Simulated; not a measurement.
# Lattice dynamics of BN (Fmm2), part 2 of 4

Aim: the vibrations of BN (Fmm2), their spectra, and whether the structure is stable.

DFT LDA, scalar-relativistic, plane waves, PAW; PAW set soft_1.

So far: Set-up; Relaxation.

**2. Relaxation (continued)**

Electrostatic potential energy in the ac plane of the conventional cell at fractional y = 0.000, with atoms of B and N within 0.2 Å of it. With pseudopotentials it is smooth inside the atoms' cores, unlike the true potential.

Ten even steps from '_' (-51 eV) to '@' (7 eV):
```
::::::--**%%@@@@@@@@@@%%**--::::
::::--++##@@@@@@@@@@@@@@##++--::
====++##%%@@@@@@@@@@@@@@%%##++==
****##%%@@@@@@@@@@@@@@@@@@%%##**
++++**%%@@@@@@@@@@@@@@@@@@%%**++
::--==**%%@@@@@@@@@@@@@@%%**==--
__..::==##@@@@@@@@@@@@@@##==::..
____..--**%%@@%%%%%%@@%%**--..__
____..--++##############++--..__
____..--++**++======++**++--..__
::::--++**++--::::::--++**++--::
==++++##**==::::::::::==******++
##%%%%%%**--::::::::::--**%%%%##
@@@@@@%%**--::::::::::--**%%@@@@
@@@@@@@@##++--::::::--++##@@@@@@
@@@@@@@@%%##++======++##%%@@@@@@
@@@@@@@@@@%%##******##%%@@@@@@@@
@@@@@@@@@@%%**++++++**%%@@@@@@@@
@@@@@@@@%%**==--::--==**%%@@@@@@
@@@@@@@@##==::..__..::==##@@@@@@
%%%%@@%%**--..______..--**%%@@%%
########++--..______..--++######
====++**++--..______..--++**++==
::::--++**++--::::::--++**++--::
::::::==******++==++++##**==::::
::::::--**%%%%####%%%%%%**--::::
```
Columns run along a (2.5 Å; values clipped at the 3rd and 97th percentile), rows up along c (4.3 Å), edges of the conventional cell, whose origin can differ from the input's. Atoms in or near the plane, at fractional coordinates: B at (0.00, 0.00), B at (0.50, 0.50), N at (0.50, 0.17), N at (0.00, 0.67).

In this step the volume went from 9.48 to 8.79 Å³/atom.

**3. Tight relaxation**

Phonons need a cell at rest on their own settings, so the relaxation is repeated with tight tolerances on forces and stress on the k mesh and occupations of the first response run.

input.yaml reads:

```yaml
crystal:
  lattice:
    - [0.0, 3.278774652, 2.1527870066]
    - [1.2448248327, 0.0, 2.1527870066]
    - [1.2448248327, 3.278774652, 0.0]
  atoms:
    - { symbol: B, position: [0.0001279222, 0.0001279222, 0.9998720778] }
    - { symbol: "N", position: [0.6665720678, 0.6665720678, 0.3334279322] }
kpoints:
  mp_grid: { grid: [12, 12, 12] }
hamiltonian:
  xc: lda
  pseudopotentials: { kind: paw, paw: { folder: soft_1 }, xc_functional: pbe }
scf:
  occupations: { method: fixed }
output:
  forces: true
  stress: true
  eigenvalues: true
relax:
  adjacent_minimum: "off"
  f_tol: 0.001
  max_steps: 60
  cell: { stress_tol: 0.01 }
```

The run is started by

```
$ dft run input.yaml --threads 4 --pin off --max-ram 10240MiB --backend cpu --events-out ev --progress --plain --runs-dir out
```

Numbers of over 12 decimals in the logs are rounded to 6 here.

What it wrote:

```text
[...]
Crystal: 2 atoms, lattice volume = 17.573 Å³
Basis set: ecut = 420 eV, 333 PW (Γ)
Bands: 8, of which v1, the nominal top of the filled ones, is band 4 counted from 1 (3 counted from 0)
Symmetry: 4 space group operations
[...]
k-points: 280 of 1728 (time reversal used)
[...]
--- Band table (eV; the first three rows and the last of 280) ---
[...]
--- Relaxed structure (2 steps of the walk, 2 accepted, 1 SCFs on fresh bases) ---
[...]
cell:  # Å, volume = 17.5696 Å³
    - [0.0, 3.278096, 2.152794]
    - [1.244819971625, 0.0, 2.152794]
    - [1.244819971625, 3.278096, 0.0]
  atoms:
    - { symbol: B, position: [0.000126622, 0.000126622, 0.999873] }
    - { symbol: N, position: [0.666573, 0.666573, 0.333427] }
[key lines of the parts left out:]
SCF converged after 4 iterations
Free energy (F): -526.348384 eV
Fermi energy:    4.853987 eV
P = ⅓ Tr σ = -0.0024 GPa (-0.024 kbar)
```

The job ended after 4.9 s (4 threads of Arm Neoverse V1, shared host; peak memory 0.34 GiB; 19 s of CPU time).

Little changed from the start: no atom moved by 0.005 Å and no cell edge by 0.1 %.

This step gave:

```
pressure          : -0.002401 GPa
gap on the k-mesh : 3.397 eV
volume per atom   : 8.785 Å³
```

The largest force component left is 0.57 meV/Å and the pressure is -0.002 GPa, within the tolerances set. The cell now holds 8.78 Å³/atom.

**4. Zone-centre response**

The zone centre comes first: it holds the modes that light can see, as far as symmetry allows. The response to a homogeneous field gives the Born charges and the dielectric tensor.

input.yaml, the sections that differ from step 3:

```yaml
crystal:
  lattice:
    - [0.0, 3.2780964121, 2.1527942673]
    - [1.2448199716, 0.0, 2.1527942673]
    - [1.2448199716, 3.2780964121, 0.0]
  atoms:
    - { symbol: B, position: [0.0001266222, 0.0001266222, 0.9998733778] }
    - { symbol: "N", position: [0.6665733678, 0.6665733678, 0.3334266322] }
output:
  eigenvalues: true
phonons:
  method: dfpt
  dielectric: true
  rigid_motions: translations
# kpoints, hamiltonian, scf: as in step 3
# relax: removed
```

What it wrote:

```text
[...]
Crystal: 2 atoms, lattice volume = 17.570 Å³
Basis set: ecut = 420 eV, 333 PW (Γ), exchange–correlation on 60×60×60 points (8 copies of the dense FFT grid, shifted against one another)
Bands: 8, of which v1, the nominal top of the filled ones, is band 4 counted from 1 (3 counted from 0)
Symmetry: 4 space group operations
k-points: 868 of 1728 (irreducible under 1 space group operation, time reversal used)
[...]
SCF iter   1: F=—  HF=-527.804497 eV  |F-HF|=—  |Δ(HF+E_count)|=         —  Δρ=1.49e-1  dr2=3.79e0  ethr=3.10e-3  ⟨swp⟩=4.0  Hψ=41791  notcnv=0  defer=897
[...]
SCF iter   8: F=-526.348384 eV  HF=-526.348384 eV  |F-HF|=2.27e-12  |Δ(HF+E_count)|=  5.00e-10  Δρ=3.39e-7  dr2=8.42e-12  ethr=1.25e-12  ⟨swp⟩=7.5  Hψ=41055  notcnv=0
SCF 1 converged in 8 iterations: F = -526.348384 eV  dr2 = 8.42e-12
[...]
NSCF: frozen V_eff on 2 k-points
DFPT response loops at Γ: preconditioner auto → none (the input reference at scf.mixing.eps_inf says where Resta's filter doesn't serve); β = 0.50; Broyden in place of MSR1
SCF converged after 8 iterations
Free energy (F): -526.348384 eV
[...]
Internal energy: -526.348384 eV  (E = F + TS)
E sigma→0 (E₀):  -526.348384 eV
Fermi energy:    4.853985 eV
[...]
--- Band table (eV; the first three rows and the last of 868) ---
[...]
--- Phonons (Γ-DFPT): 6 representative perturbations + reference, on 868 of 1728 k-points (Σ response iterations 18) ---
  k mesh reduced under 1 symmetry operation, with k and −k counted as one. Each operation leaves every solved perturbation unchanged. A smaller set is not considered because the run solves the response to a homogeneous field
  ASR residual: 9.385e-5 → 0.000e0 eV/Å²; symmetrization residual: 5.696e-7 eV/Å²
  ASR residual per site (eV/Å²): 8.37e-5 9.39e-5
  Γ frequencies (cm⁻¹): 0.00 0.00 0.00 763.56 1387.84 1388.53
  ε∞ (high-frequency dielectric tensor):
        4.882347     0.000000     0.000000
        0.000000     2.732881     0.000000
        0.000000     0.000000     4.913262
  ε⁰ (static dielectric tensor: ions relaxed, cell fixed):
        6.613809     0.000000     0.000000
        0.000000     3.141802     0.000000
        0.000000     0.000000     6.639111
  ε⁰ − ε∞ (ionic part):
        1.731462     0.000000     0.000000
        0.000000     0.408921     0.000000
        0.000000     0.000000     1.725848
  softest optical mode at Γ: 763.56 cm⁻¹; the repairs (sum rule, projections) moved no ω² at Γ by more than (1.48 cm⁻¹)²
  Born effective charges Z* (e; rows j = field, columns β = displacement):
    site 0:
         2.69676    0.00000    0.00000
         0.00000    0.72068    0.00000
         0.00000    0.00000    2.69104
    site 1:
        -2.69676   -0.00000   -0.00000
        -0.00000   -0.72068   -0.00000
        -0.00000   -0.00000   -2.69104
  Z* charge neutrality: 6.351e-6 e pre-enforcement
  k-mesh period / interband length: 29.8 Å / 1.49 Å = 20.07 at k = (0.0000, -0.5000, -0.5000), direct gap 5.155 eV — 14 or more, which is no proof of convergence
  optical modes at Γ without the LO–TO term, one row a degenerate level:
      ω (cm⁻¹)  modes    IR ((D/Å)²/amu)
        763.56      1             1.9639
       1387.84      1            27.3829
       1388.53      1            27.4995
  optical modes at Γ + LO–TO along q̂ = [1.0000, 0.0000, 0.0000]:
      ω (cm⁻¹)  modes    IR ((D/Å)²/amu)
        763.56      1             1.9639
       1387.84      1            27.3829
       1616.09      1            27.4995
  optical modes at Γ + LO–TO along q̂ = [0.0000, 1.0000, 0.0000]:
      ω (cm⁻¹)  modes    IR ((D/Å)²/amu)
        818.69      1             1.9639
       1387.84      1            27.3829
       1388.53      1            27.4995
  optical modes at Γ + LO–TO along q̂ = [0.0000, 0.0000, 1.0000]:
      ω (cm⁻¹)  modes    IR ((D/Å)²/amu)
        763.56      1             1.9639
       1388.53      1            27.4995
       1613.27      1            27.3829
```

Wall time 33 s (4 threads); peak memory 0.66 GiB; 2.1 min of CPU time.

Numbers from this step:

```yaml
sum_rule_residual_before_enforcement: 9.39e-5 eV/Å²
miss_of_the_charge_sum_rule: 6.35e-6 e
point_group: mm2
highest_optical_mode_at_the_zone_centre_no_lo_to_term: 1389 cm⁻¹
lowest_optical_zone_centre_mode: 763.6 cm⁻¹
mean_high_frequency_dielectric_constant: 4.176
largest_born_charge_third_of_the_trace: 2.036 e
mean_static_dielectric_constant: 5.465
top_of_the_zone_centre_spectrum_with_the_field: 1616 cm⁻¹
```

Without the LO-TO term. Patterns of degenerate modes are one choice out of their space. Modes at Γ, with each element's share of the kinetic energy:

```
mode  frequency (cm⁻¹)  symmetry  B %  N %
   1               0.0  acoustic   44   56
   2               0.0  acoustic   44   56
   3               0.0  acoustic   44   56
   4             763.6        B2   56   44
   5            1387.8        A1   56   44
   6            1388.5        B1   56   44
```

Displacements in mode 4 (763.6 cm⁻¹), the largest set to 1:
```
B1   0.00  1.00  0.00
N2   0.00 -0.77  0.00
```

Displacements in mode 6 (1388.5 cm⁻¹), the largest set to 1:
```
B1   1.00  0.00  0.00
N2  -0.77  0.00  0.00
```

Optical modes at the zone centre, without and with the macroscopic field of the longitudinal modes; each column is sorted by frequency, so a row need not hold one and the same mode. Modes with and without the field, by row:

```
rank among optical modes  no field (cm⁻¹)  q along (1, 0, 0) (cm⁻¹)  q along (0, 1, 0) (cm⁻¹)  q along (0, 0, 1) (cm⁻¹)
                       1            763.6                     763.6                     818.7                     763.6
                       2             1388                      1388                      1388                      1388
                       3             1388                      1616                      1388                      1613
```

Born charge (rows field, columns displacement) (e), principal values of the symmetric part by kind of site:

```
atom  atoms with these values    low  middle   high   mean
  B1                        1   0.72    2.69   2.70   2.04
  N2                        1  -2.70   -2.69  -0.72  -2.04
```

In full for N2:

```
-2.70  0.00  0.00
 0.00 -0.72  0.00
 0.00  0.00 -2.69
```

High-frequency dielectric tensor:

```
4.88 0.00 0.00
0.00 2.73 0.00
0.00 0.00 4.91
```

Static dielectric tensor (ions relaxed, fixed cell):

```
6.61 0.00 0.00
0.00 3.14 0.00
0.00 0.00 6.64
```

Transverse modes. Lines of the infrared spectrum (strongest = 100):

```
position (cm⁻¹)  lines merged  relative intensity
            764             1                 3.6
           1388             2                 100
```

Before it was imposed, the acoustic sum rule was missed by 9.4e-5 eV/Å² and the charge sum rule by 6.4e-6 e. Small misses are needed for a sound result but don't prove that mesh and cutoff are converged. The lowest optical mode is real, 764 cm⁻¹.

[end of part 2 of 4]

[Logs are printed without paths, hosts, clocks, repeated set-up lines and the standing remarks that a program may print on its own settings, such as how far it seeks lower states.]

[Hosts, paths, dates, database ids (printed as entryN), source tags and the programs' standing remarks are cut or masked in the printed files.]
